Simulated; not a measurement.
```yaml
crystal:
  lattice:
    - [6.2658482, 0.0, 0.0]
    - [-3.1329241, 5.4263837, 0.0]
    - [0.0, 0.0, 4.5946432]
  atoms:
    - { symbol: "Y", position: [0.33333333, 0.66666667, 0.75] }
    - { symbol: "Y", position: [0.66666667, 0.33333333, 0.25] }
    - { symbol: Al, position: [0.14520637, 0.29041275, 0.25] }
    - { symbol: Al, position: [0.70958725, 0.85479363, 0.25] }
    - { symbol: Al, position: [0.14520637, 0.85479363, 0.25] }
    - { symbol: Al, position: [0.85479363, 0.70958725, 0.75] }
    - { symbol: Al, position: [0.29041275, 0.14520637, 0.75] }
    - { symbol: Al, position: [0.85479363, 0.14520637, 0.75] }
basis:
  ecutwfc: 420
  xc_grid: 2
hamiltonian:
  xc: pbesol
  pseudopotentials: { kind: paw, paw: { folder: soft_1 }, xc_functional: pbe }
kpoints:
  mp_grid: { grid: [7, 7, 9] }
scf:
  occupations: { method: fermi_dirac, width: 0.05 }
  max_iter: 150
output:
  forces: true
  stress: true
relax:
  f_tol: 0.01
  max_steps: 60
  cell: {}
checkpoint:
  write: "../pbesol.run"
  compress: false
  write_wavefunctions: false
  write_every: 100000
# title: The energy per atom of YAl3 (P6_3/mmc)
# method: plane-wave PAW DFT, PBEsol; relaxation of a reference phase for chemical potentials; PAW set soft_1
# program: unnamed code
# settings: cutoff 420 eV, 7×7×9 k-mesh, smearing width 0.05 eV, PAW set soft 1
# cost: 1 run, 6.5 s in all on 4 threads of AMD EPYC 9R14 (Zen 4), shared host (the runs of this entry)
# formation energy from Y (hcp) and Al (fcc): -0.447 eV/atom
# volume per atom, start and end: 19.53 and 19.18 Å³
# cell vectors at the end, lengths: 6.237, 6.237, 4.555 Å
```

Wall times in the study that this comes from, which may hold more runs than are used here (cell relaxation, PBEsol, cutoff 420 eV), all on 2 threads of Arm Neoverse V2, shared host:

| formula | atoms | k-mesh | wall time |
| --- | --- | --- | --- |
| Al | 1 | 16×16×16 | 2.1 s |
| Y | 2 | 12×12×7 | 7.3 s |

[Logs are printed without paths, hosts, clocks, repeated set-up lines and the standing remarks that a program may print on its own settings, such as how far it seeks lower states.]

[Hosts, paths, dates, database ids (printed as entryN), source tags and the programs' standing remarks are cut or masked in the printed files.]
